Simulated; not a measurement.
## What other settings do to the phonons of CeH2 (Fm-3m)

Aim: a phonon run on CeH2 (Fm-3m) at the usual settings, then tests of other inputs against it.

Method: DFT PBEsol, scalar-relativistic, plane waves, PAW.

In doubt: a part-filled 4f shell, where there is one, can sit in one of many states, so energies may not be the lowest and differences between runs may mislead; derivatives with an open 4f shell can jump between states, which bears on forces and vibrations.

### Step 1. Starting point

The structure is cubic, space group Fm-3m (No. 225). Conventional cell: a = 5.390 Å, b = 5.390 Å, c = 5.390 Å, α = 90.00°, β = 90.00°, γ = 90.00°. Nearest to Ce lie 8 H at 2.33 Å. Nearest to H lie 4 Ce at 2.33 Å. Farther neighbours are not listed.

### Step 2. Linear response at the zone centre

The cell comes from relaxations at this level that are not shown. The zone centre comes first: it holds the modes that light can see, as far as symmetry allows. No field response is asked, since the mesh shows no gap.

Contents of input.yaml:

```yaml
crystal:
  lattice:
    - [0.0, 2.694884561, 2.694884561]
    - [2.694884561, 0.0, 2.694884561]
    - [2.694884561, 2.694884561, 0.0]
  atoms:
    - { symbol: Ce, position: [0.0, 0.0, 0.0], spin: 0.67 }
    - { symbol: H, position: [0.25, 0.25, 0.25] }
    - { symbol: H, position: [0.75, 0.75, 0.75] }
kpoints:
  mp_grid: { grid: [16, 16, 16] }
hamiltonian:
  xc: pbesol
scf:
  occupations: { method: gaussian, width: 0.15 }
output:
  eigenvalues: true
  populations: true
magnetization:
  spin_polarized: true
phonons:
  method: dfpt
```

The run is started by

```console
$ dft run input.yaml --threads 4 --pin off --max-ram 14336MiB --backend cpu --events-out ev --progress --plain --runs-dir out
```

Numbers of over 12 decimals in the logs are rounded to 6 here.

The program printed:

```text
Warning: where an SCF of this run starts from atoms to list the orders of its open shells, Ce (site 0, from 0) starts with 0.97 μB on its 4f shell, in the place of the 0.67 μB that the deck gives it: an open f shell starts with all that it can hold by Hund's first rule. To start from spheres of the given moment, type scf.initial_density.shell_occupations: []
Ce: projections on atomic orbitals take those of the free atom [Kr 4d10] 4f1 5s2 5p6 5d1 6s2, of charge +0.00 (hamiltonian.pseudopotentials.projection_atoms); the dataset's partial waves leave at most 1.4e-5 of an orbital's norm unspanned inside its sphere
band count auto-derived: 17 (N_el = 14.0; filled up to band 7; 12 by the electrons, moments and atoms)
zone centre: on kpoints.mp_grid the ground state, and the responses unless they are solved on pairs of k-points, stand on 349 of the mesh's 4096 k-points, reduced under 8 symmetry operations, with k and −k counted as one. Each operation leaves every solved displacement unchanged or reverses it
Engine: dft, x86_64-unknown-linux-gnu
Pseudopotentials: kind: paw
Pseudopotential: Ce, paw, valence charge 12, recommended cutoff 420 eV (normal), Ce.paw
Pseudopotential: H, paw, valence charge 1, recommended cutoff 420 eV (normal), H.paw
Functional definition: PBEsol
  exchange = pbesol_x
  correlation = pbesol_c
Crystal: 3 atoms, lattice volume = 39.143 Å³
Basis set: ecut = 420 eV, 749 PW (Γ), exchange–correlation on 54×54×54 points (8 copies of the dense FFT grid, shifted against one another)
Bands: 17, of which v1, the nominal top of the filled ones, is band 7 counted from 1 (6 counted from 0)
Symmetry: 48 space group operations
Space group: Fm-3m (ITA 225), of the structure as read, at distance tolerance 3.4e-5 Å
Magnetic group: BNS 225.116 (UNI 1618), of the structure as read, at distance tolerance 3.4e-5 Å
k-points: 145 of 4096
Non-local potential: Ce, projectors of the file, l = 0: 3, l = 1: 2, l = 2: 2, l = 3: 3
Non-local potential: H, projectors of the file, l = 0: 2, l = 1: 1
PAW form: soft (Blöchl's): semilocal exchange-correlation on the pseudo side does not see the compensation charge
PAW frozen core: Ce, regenerated for the run's functional, and the local potential with it (the file was generated under x = pbe(κ = 0.804, μ = 0.219515), c = pbe(β = 0.066725))
PAW one-centre angular grid: Ce, 590 points (default); XC on 64 Gauss nodes
PAW one-centre angular grid: H, 110 points (default); XC on 64 Gauss nodes
Initial density: superposition of atomic densities (chi_scale 0.1, normalization cell, long waves kept (reshape's long-wave potential 0.00 eV rms))
Starting moments: Σ|m| = 0.67 μB on 1 of 3 sites
Initial wavefunctions: pseudopotential atomic-orbital guess
Functional: x = pbesol(κ = 0.804, μ = 0.123457), c = pbesol(β = 0.046)
SCF 1 converged in 12 iterations: F = -6517.659952 eV  dr2 = 1.71e-9
  greatest PAW one-centre occupation: 0.983 electrons in one spin orbital (limit 2), on the Ce atom at site 0 (counted from 0), in its partial waves of l = 0
a single point of the input's cell can leave the moments in the input for a lower state (scf.lower_state_search): this run first made a single point of its cell. This run's own SCFs start from the density of the state that the single point found, with the moments in the input. The single point stayed on the moments in the input.
k-points: 349 of 4096 (irreducible under 8 space group operations, time reversal used)
Initial density: read from a saved state, or passed on in memory by an earlier SCF of this step, an earlier step, the calling program or the single point that the run made first
Stability of the state it starts from, as read at its close in the collinear treatment: not read negative (Ritz values of 1 − χ₀K, real part plus size of imaginary part, from 0.45 to 0.53, by its mixing steps under the symmetry group of the SCF that read it); its run was given moments
Starting moments: Σ|m| = 0.67 μB on 1 of 3 sites; this step starts from the density that it was given
iter 1 solved again at ethr=1.44e-8 eV; its pass at ethr=3.10e-3 eV (dr2=2.02e-6 eV) is discarded
SCF iter   1: F=—  HF=-6517.659952 eV  |F-HF|=—  |Δ(HF+E_count)|=         —  Δρ=5.06e-7 (↑3.27e-7 ↓5.06e-7)  dr2=4.51e-11  dr2_m=5.30e-11  M=0.726 μB ∫|m|=0.741 μB  β_m=0.65  ethr=1.44e-8  ⟨swp⟩=3.3  Hψ=94360  notcnv=0
eigensolver tolerance schedule: the retry pair's looser diagonalisation over-reported the residual by 44821.85 of it (diagonalisation noise at 0.26 of the residual, at the tolerance the schedule requests for it); recorded, not acted on — ethr = c·dr2/N_el stays at c = 1.0e-1
preconditioner: auto → none  [metal: Δε(μ)=0.001 eV  Ē_g=11.991 eV  σ=0.150 eV  W_gap=0.00  n_scr=8 (ndim 8)  ℏωp=20.6 eV  f_vac=0.004  D(μ)=7.28/eV (n_scr^D=136)]
SCF iter   2: F=—  HF=-6517.659952 eV  |F-HF|=—  |Δ(HF+E_count)|=   8.82e-7  Δρ=4.39e-7 (↑4.39e-7 ↓3.86e-7)  dr2=2.57e-11  dr2_m=5.47e-11  M=0.726 μB ∫|m|=0.741 μB  β_m=0.65  ethr=1.00e-12  ⟨swp⟩=3.2  Hψ=22419  notcnv=0
SCF iter   3: F=—  HF=-6517.659952 eV  |F-HF|=—  |Δ(HF+E_count)|=    0.00e0  Δρ=1.99e-7 (↑6.94e-8 ↓1.99e-7)  dr2=1.32e-11  dr2_m=4.35e-12  M=0.726 μB ∫|m|=0.741 μB  β_m=0.72  ethr=1.00e-12  ⟨swp⟩=2.5  Hψ=16401  notcnv=0
SCF iter   4: F=—  HF=-6517.659952 eV  |F-HF|=—  |Δ(HF+E_count)|=  2.55e-11  Δρ=1.29e-7 (↑1.29e-7 ↓8.03e-8)  dr2=5.22e-12  dr2_m=3.24e-12  M=0.726 μB ∫|m|=0.741 μB  β_m=0.75  ethr=1.00e-12  ⟨swp⟩=1.6  Hψ=13221  notcnv=0
SCF iter   5: F=—  HF=-6517.659952 eV  |F-HF|=—  |Δ(HF+E_count)|=    0.00e0  Δρ=3.81e-8 (↑3.81e-8 ↓1.01e-8)  dr2=4.93e-13  dr2_m=1.82e-13  M=0.726 μB ∫|m|=0.741 μB  β_m=0.88  ethr=1.00e-12  ⟨swp⟩=1.0  Hψ=11866  notcnv=0
SCF iter   6: F=—  HF=-6517.659952 eV  |F-HF|=—  |Δ(HF+E_count)|=  3.64e-12  Δρ=1.97e-8 (↑1.97e-8 ↓6.85e-9)  dr2=1.40e-13  dr2_m=2.83e-14  M=0.726 μB ∫|m|=0.741 μB  β_m=0.94  ethr=1.00e-12  ⟨swp⟩=1.0  Hψ=11866  notcnv=0
SCF iter   7: F=-6517.659952 eV  HF=-6517.659952 eV  |F-HF|=0.00e0  |Δ(HF+E_count)|=  9.09e-13  Δρ=3.18e-8 (↑3.18e-8 ↓6.56e-9)  dr2=4.37e-13  dr2_m=7.33e-14  M=0.726 μB ∫|m|=0.741 μB  ethr=1.00e-12  ⟨swp⟩=3.6  Hψ=38385  notcnv=0
SCF 2 converged in 7 iterations: F = -6517.659952 eV  dr2 = 4.37e-13
DFPT response loops at Γ: preconditioner auto → Kerker (q_TF=auto, 2.299 Å⁻¹) (partly filled bands, converged f_vac=0.004); β = 1.00, the filter's whole step (`scf.mixing.beta` (0.30) is not read by the response loops under this deck's `scf.mixing.preconditioner`; to damp them name `kerker` or `kerker_dos`, under which they read `scf.mixing.beta`, and type it under 1.00, their step now; both keys bind the ground state too); Broyden in place of MSR1
SCF converged after 7 iterations
Magnetization: 0.7262 μB (7.3631 up, 6.6369 down)
Absolute magnetization: 0.7410 μB (∫|ρ↑−ρ↓|, with the PAW one-centre terms)
Spin contamination: 0.0035 ħ² per cell (⟨S²⟩ above its minimum at these occupations)
Per-site moments (μB) at R_I (Å): [(0.607879, 0.962708), (0.00177891, 0.962708), (0.00177891, 0.962708)]
Free energy (F): -6517.659952 eV
Harris-Foulkes:  -6517.659952 eV  (|F-HF|=0.00e0)
Internal energy: -6517.578046 eV  (E = F + TS)
E sigma→0 (E₀):  -6517.618999 eV
Entropy (-TS):   -0.081907 eV (-27.302 meV/atom)
Fermi energy:    10.918046 eV
--- Per-component energies (eV) ---
  E_band       = -37.803330
  E_kinetic    = 400.151769
  E_local      = -439.356548  (includes V_loc(G=0)·N_el)
  E_nonlocal   = -40.118912
  E_hartree    = 139.727258
  E_xc         = -240.623897
  E_vxc        = -271.704328  (∫ρ·V_xc dr)
  E_paw        = -5389.058242  (= ΣΔE_a)
  E_vpaw       = 33.772485  (= ΣTr[D̂ρ^β])
  E_aug_tail   = -0.002325  (compensation charges beyond the density's cutoff)
  E_ewald      = -948.523444
  E_core_change = 0.226296  (= ΣΔE_core)
  E_smearing   = -0.081907  (= −TS)
  E_closure    = 0.000000  (closes the sum)
  Σ components = -6517.659952   (vs F -6517.659952, Δ=0.00e0)
--- Band table (eV; the first three rows and the last of 698) ---
  k-point 0 ↑: bands = [... 3 lower, -6.0794, 4.1893, 8.2787, 11.0610, 11.0610, 11.0610, 11.3426, 11.3426, ... 6 higher]
  k-point 1 ↑: bands = [... 3 lower, -6.0849, 4.2911, 8.1540, 11.0503, 11.0650, 11.0650, 11.2906, 11.2906, ... 6 higher]
  k-point 2 ↑: bands = [... 3 lower, -6.1005, 4.5718, 7.8595, 11.0209, 11.0771, 11.0771, 11.2028, 11.2028, ... 6 higher]
  k-point 348 ↓: bands = [... 3 lower, -6.2328, 7.1106, 7.1106, 10.2162, 11.2592, 11.5269, 11.5269, 11.5920, ... 6 higher]
--- Phonons (Γ-DFPT): 2 representative perturbations + reference, on 349 of 4096 k-points (Σ response iterations 6) ---
  k mesh reduced under 8 symmetry operations, with k and −k counted as one. Each operation leaves every solved displacement unchanged or reverses it
  ASR residual: 2.477e-5 → 0.000e0 eV/Å²; symmetrization residual: 2.702e-7 eV/Å²
  ASR residual per site (eV/Å²): 2.48e-5 1.35e-6 1.35e-6
  Γ frequencies (cm⁻¹): 0.00 0.00 0.00 906.37 906.37 906.37 1006.16 1006.16 1006.16
  non-analytic LO–TO correction: not included (Born effective charges unavailable; polar crystals: no LO–TO splitting at Γ)
--- Löwdin populations: 3 sites ---
  site symbol       q [e]    m [muB]
     0     Ce     11.7472     0.7341
     1      H      1.1122    -0.0059
     2      H      1.1122    -0.0059
  spilling = 0.002024 (of n_electrons = 14.000000)
```

It took 35 s on 4 threads of Intel Xeon Platinum 8488C (Sapphire Rapids), shared host; peak memory 1.4 GiB.

The column dr2 measures how far the density is from self-consistency, as an energy; F and HF (Harris–Foulkes) agree once it is small.

This step gave:

* magnetization: 0.7262 μB
* absolute magnetization: 0.7410 μB
* site moments: 0.6079, 0.001779, 0.001779 μB
* volume per atom: 13.05 Å³
* gap on the k-mesh: 0 eV
* sum-rule residual before enforcement: 2.48e-5 eV/Å²
* point group: m-3m
* highest optical mode at the zone centre (no LO-TO term): 1006 cm⁻¹
* lowest optical zone-centre mode: 906.4 cm⁻¹

Patterns of degenerate modes are one choice out of their space. Modes at Γ, with each element's share of the kinetic energy:

| mode | frequency (cm⁻¹) | symmetry | Ce % | H % |
| --- | --- | --- | --- | --- |
| 1 | 0.0 | acoustic | 99 | 1 |
| 2 | 0.0 | acoustic | 99 | 1 |
| 3 | 0.0 | acoustic | 99 | 1 |
| 4 | 906.4 | T1u | 1 | 99 |
| 5 | 906.4 | T1u | 1 | 99 |
| 6 | 906.4 | T1u | 1 | 99 |
| 7 | 1006.2 | T2g | 0 | 100 |
| 8 | 1006.2 | T2g | 0 | 100 |
| 9 | 1006.2 | T2g | 0 | 100 |

Displacements in mode 5 (906.4 cm⁻¹), the largest set to 1:
```
Ce1  0.00  0.00 -0.01
H2   0.00  0.00  1.00
H3   0.00  0.00  1.00
```

Displacements in mode 7 (1006.2 cm⁻¹), the largest set to 1:
```
Ce1  0.00  0.00  0.00
H2  -0.13 -0.67 -1.00
H3   0.13  0.67  1.00
```

Before it was imposed, the acoustic sum rule was missed by 2.5e-5 eV/Å². Small misses are needed for a sound result but don't prove that mesh and cutoff are converged. The lowest optical mode is real, 906 cm⁻¹.

### Step 3. Response at finite wavevector

Stability and thermal properties need the whole zone. Linear response on a 4×4×4 q mesh gives force constants as far as a supercell of that size would.

input.yaml, as its differences from that of step 2:

```diff
@@ -22 +22,8 @@
   method: dfpt
+  qmesh: [4, 4, 4]
+  temperatures: { t_max: 1000, t_step: 50 }
+  qpath:
+    path:
+      - [[0.0, 0.0, 0.0], [0.5, 0.0, 0.5], [0.625, 0.25, 0.625]]
+      - [[0.375, 0.375, 0.75], [0.0, 0.0, 0.0], [0.5, 0.5, 0.5], [0.5, 0.25, 0.75], [0.5, 0.0, 0.5]]
+    npoints: 10
```

The program printed:

```text
[...]
Warning: phonons: the dynamical matrix that this run interpolates holds no multipole term above the dipole-dipole one, and a site of this crystal is no centre of inversion, so its interpolated transverse optical and acoustic branches and sound speeds can stay off near Gamma, and the density of states and the thermodynamics with them. What a run solves at a wave vector of phonons.qpoints, Gamma apart, where the deck admits one, is free of this, and under fd what a larger phonons.supercell samples
[...]
Crystal: 3 atoms, lattice volume = 39.143 Å³
Basis set: ecut = 420 eV, 749 PW (Γ), exchange–correlation on 54×54×54 points (8 copies of the dense FFT grid, shifted against one another)
Bands: 17, of which v1, the nominal top of the filled ones, is band 7 counted from 1 (6 counted from 0)
Symmetry: 48 space group operations
[...]
k-points: 145 of 4096
[...]
Starting moments: Σ|m| = 0.67 μB on 1 of 3 sites
[...]
SCF 1 converged in 12 iterations: F = -6517.659952 eV  dr2 = 1.71e-9
[...]
SCF iter   7: F=-6517.659952 eV  HF=-6517.659952 eV  |F-HF|=2.73e-12  |Δ(HF+E_count)|=    0.00e0  Δρ=2.94e-8 (↑2.94e-8 ↓7.15e-9)  dr2=3.75e-13  dr2_m=5.69e-14  M=0.726 μB ∫|m|=0.741 μB  ethr=1.00e-12  ⟨swp⟩=3.6  Hψ=15938  notcnv=0
SCF 2 converged in 7 iterations: F = -6517.659952 eV  dr2 = 3.75e-13
[...]
SCF iter   3: F=-6517.659952 eV  HF=-6517.659952 eV  |F-HF|=5.46e-12  |Δ(HF+E_count)|=  1.18e-11  Δρ=1.27e-7 (↑1.27e-7 ↓4.80e-8)  dr2=6.32e-12  dr2_m=8.06e-13  M=0.726 μB ∫|m|=0.741 μB  ethr=1.00e-12  ⟨swp⟩=2.7  Hψ=14429  notcnv=0
SCF 3 converged in 3 iterations: F = -6517.659952 eV  dr2 = 6.32e-12
phonons: the bands overlap, so this run is a metal and interpolates without the dipole-dipole term. If the crystal is really an insulator or semiconductor, its LO-TO splitting is missing
NSCF: frozen V_eff on 145 k-points
[...]
DFPT response loops at q = (0, 0, 0) (fractional): preconditioner auto → Kerker (q_TF=auto, 2.299 Å⁻¹) (partly filled bands, converged f_vac=0.004); β = 1.00, the filter's whole step (`scf.mixing.beta` (0.30) is not read by the response loops under this deck's `scf.mixing.preconditioner`; to damp them name `kerker` or `kerker_dos`, under which they read `scf.mixing.beta`, and type it under 1.00, their step now; both keys bind the ground state too); Broyden in place of MSR1
[...]
phonons.qmesh, q = [0.0000, 0.2500, -0.5000]: its response loops start from zero, take more passes and end by a threshold: the memory limit or budget leaves too little room for the subspace of the ground state's own states beside the solves, or none could be made (phonons.method)
[...]
SCF converged after 7 iterations
Magnetization: 0.7262 μB (7.3631 up, 6.6369 down)
Absolute magnetization: 0.7410 μB (∫|ρ↑−ρ↓|, with the PAW one-centre terms)
[...]
Per-site moments (μB) at R_I (Å): [(0.607879, 0.962708), (0.00177891, 0.962708), (0.00177891, 0.962708)]
Free energy (F): -6517.659952 eV
[...]
Internal energy: -6517.578046 eV  (E = F + TS)
E sigma→0 (E₀):  -6517.618999 eV
Entropy (-TS):   -0.081907 eV (-27.302 meV/atom)
Fermi energy:    10.918046 eV
[...]
--- Band table (eV; the first three rows and the last of 290) ---
  k-point 0 ↑: bands = [... 3 lower, -6.0794, 4.1893, 8.2787, 11.0610, 11.0610, 11.0610, 11.3426, 11.3426, ... 6 higher]
  k-point 1 ↑: bands = [... 3 lower, -6.0849, 4.2911, 8.1540, 11.0503, 11.0650, 11.0650, 11.2906, 11.2906, ... 6 higher]
  k-point 2 ↑: bands = [... 3 lower, -6.1005, 4.5718, 7.8595, 11.0209, 11.0771, 11.0771, 11.2028, 11.2028, ... 6 higher]
  k-point 144 ↓: bands = [... 3 lower, -6.2328, 7.1106, 7.1106, 10.2162, 11.2592, 11.5269, 11.5269, 11.5920, ... 6 higher]
--- Phonons (Γ-DFPT): 2 representative perturbations + reference (Σ response iterations 6) ---
  ASR residual: 2.173e-5 → 0.000e0 eV/Å²; symmetrization residual: 2.740e-7 eV/Å²
  ASR residual per site (eV/Å²): 2.17e-5 1.59e-6 1.59e-6
  Γ frequencies (cm⁻¹): 0.00 0.00 0.00 906.37 906.37 906.37 1006.16 1006.16 1006.16
--- Phonons (arbitrary-q DFPT): 8 irreducible q on the 4×4×4 mesh ---
  q = [0.0000, 0.0000, 0.0000] (star 1, of the zone-centre solve; hermiticity 9.13e-8, symmetrization 3.30e-13): -0.00 -0.00 0.00 906.37 906.37 906.37 1006.16 1006.16 1006.16
  q = [0.0000, 0.0000, 0.2500] (star 8, 2 solved perturbations on 2176 of 4096 k-point pairs; hermiticity 3.74e-8, symmetrization 5.38e-13): 50.13 50.13 106.80 895.61 895.61 925.58 973.49 998.30 998.30
[...]
q = [0.0000, 0.2500, 0.2500] (star 6, 4 solved perturbations in 3616 linear systems a pass and spin channel, the states on 1160 of 4096 k-point pairs; hermiticity 3.35e-8, symmetrization 9.04e-14): 78.69 78.69 107.06 891.90 891.90 948.58 949.67 994.38 994.38
[...]
sum rule: each row above includes the acoustic sum rule's correction from the zone centre's row sums; it moved no ω² by more than (0.65 cm⁻¹)²
  mesh force constants: q→R imaginary residual 1.97e-18; ASR residual 2.173e-5 → 0.000e0 eV/Å²; symmetrization residual 4.441e-15 eV/Å²
  interpolated dispersion: 62 rows × 9 modes
  density of states and harmonic sums: on the 20×20×20 q-mesh, interpolated from the force constants of a 4×4×4 supercell (no non-analytic term)
  largest difference from the sums on the solved wave vectors: F 1.29e-2 eV, S 1.70e-5 and C_V 4.01e-6 eV/K
  zero-point energy: 0.367913 eV/cell   skipped modes (ω ≤ 0): 3   left out of the sums: 4.17e-5 of the cell's modes: C_V's classical limit lies that fraction below 3 k_B per atom; for a crystal, a wire or a layer, F and S can be off by more, and a phonons.interpolated_qmesh denser along its periods is the remedy for the sampling
--- Löwdin populations: 3 sites ---
  site symbol       q [e]    m [muB]
     0     Ce     11.7472     0.7341
     1      H      1.1122    -0.0059
     2      H      1.1122    -0.0059
  spilling = 0.002024 (of n_electrons = 14.000000)
```

It took 22 min on 4 threads; peak memory 8.8 GiB; 84 min of CPU time.

Numbers from this step:

- sum-rule residual before enforcement: 2.17e-5 eV/Å²
- lowest frequency on the path: 0 cm⁻¹
- highest frequency on the path or at a solved wavevector: 1006 cm⁻¹
- mean frequency: 659.4 cm⁻¹
- Debye temperature (second moment): 1429 K
- logarithmic mean frequency: 440 cm⁻¹
- lowest mode on the q mesh (acoustic modes at Γ apart): 50.13 cm⁻¹
- zero-point energy per atom: 122.6 meV
- heat capacity at 300 K: 11.98 J/(mol atoms K)
- vibrational entropy at 300 K: 15.81 J/(mol atoms K)
- edges of the widest gap between branches, on path and mesh: 154.6, 878.1 cm⁻¹

Frequencies (cm⁻¹) solved at each irreducible wavevector; negative means imaginary. Frequencies by wavevector, by row:

| q in reciprocal lattice units | star | mode 1 | mode 2 | mode 3 | mode 4 | mode 5 | mode 6 | mode 7 | mode 8 | mode 9 |
| --- | --- | --- | --- | --- | --- | --- | --- | --- | --- | --- |
| 0 0 0 | 1 | 0 | 0 | 0 | 906.4 | 906.4 | 906.4 | 1006 | 1006 | 1006 |
| 0 0 0.25 | 8 | 50.1 | 50.1 | 106.8 | 895.6 | 895.6 | 925.6 | 973.5 | 998.3 | 998.3 |
| 0 0 -0.5 | 4 | 71.9 | 71.9 | 142.6 | 890.3 | 890.3 | 892.2 | 975.8 | 986.9 | 986.9 |
| 0 0.25 0.25 | 6 | 78.7 | 78.7 | 107.1 | 891.9 | 891.9 | 948.6 | 949.7 | 994.4 | 994.4 |
| 0 0.25 -0.5 | 24 | 92.5 | 105.4 | 139.8 | 886.9 | 890.8 | 912.2 | 959.7 | 980.4 | 980.6 |
| 0 0.25 -0.25 | 12 | 67.5 | 111 | 125 | 887.2 | 889.9 | 936.4 | 949 | 981.6 | 987.6 |
| 0 -0.5 -0.5 | 3 | 114.8 | 114.8 | 154.6 | 878.1 | 895.5 | 895.5 | 970.4 | 970.4 | 977.1 |
| 0.25 -0.5 -0.25 | 6 | 94.8 | 135.5 | 135.5 | 883.3 | 888.4 | 933.1 | 933.1 | 960.7 | 990.4 |

Symmetry leaves 8 wavevectors to solve. The lowest mode among them, the acoustic zeros apart, lies at q = (0, 0, 0.25) and is real, 50.1 cm⁻¹.

[end of part 1 of 2]

[Logs are printed without paths, hosts, clocks, repeated set-up lines and the standing remarks that a program may print on its own settings, such as how far it seeks lower states.]

[Hosts, paths, dates, database ids (printed as entryN), source tags and the programs' standing remarks are cut or masked in the printed files.]
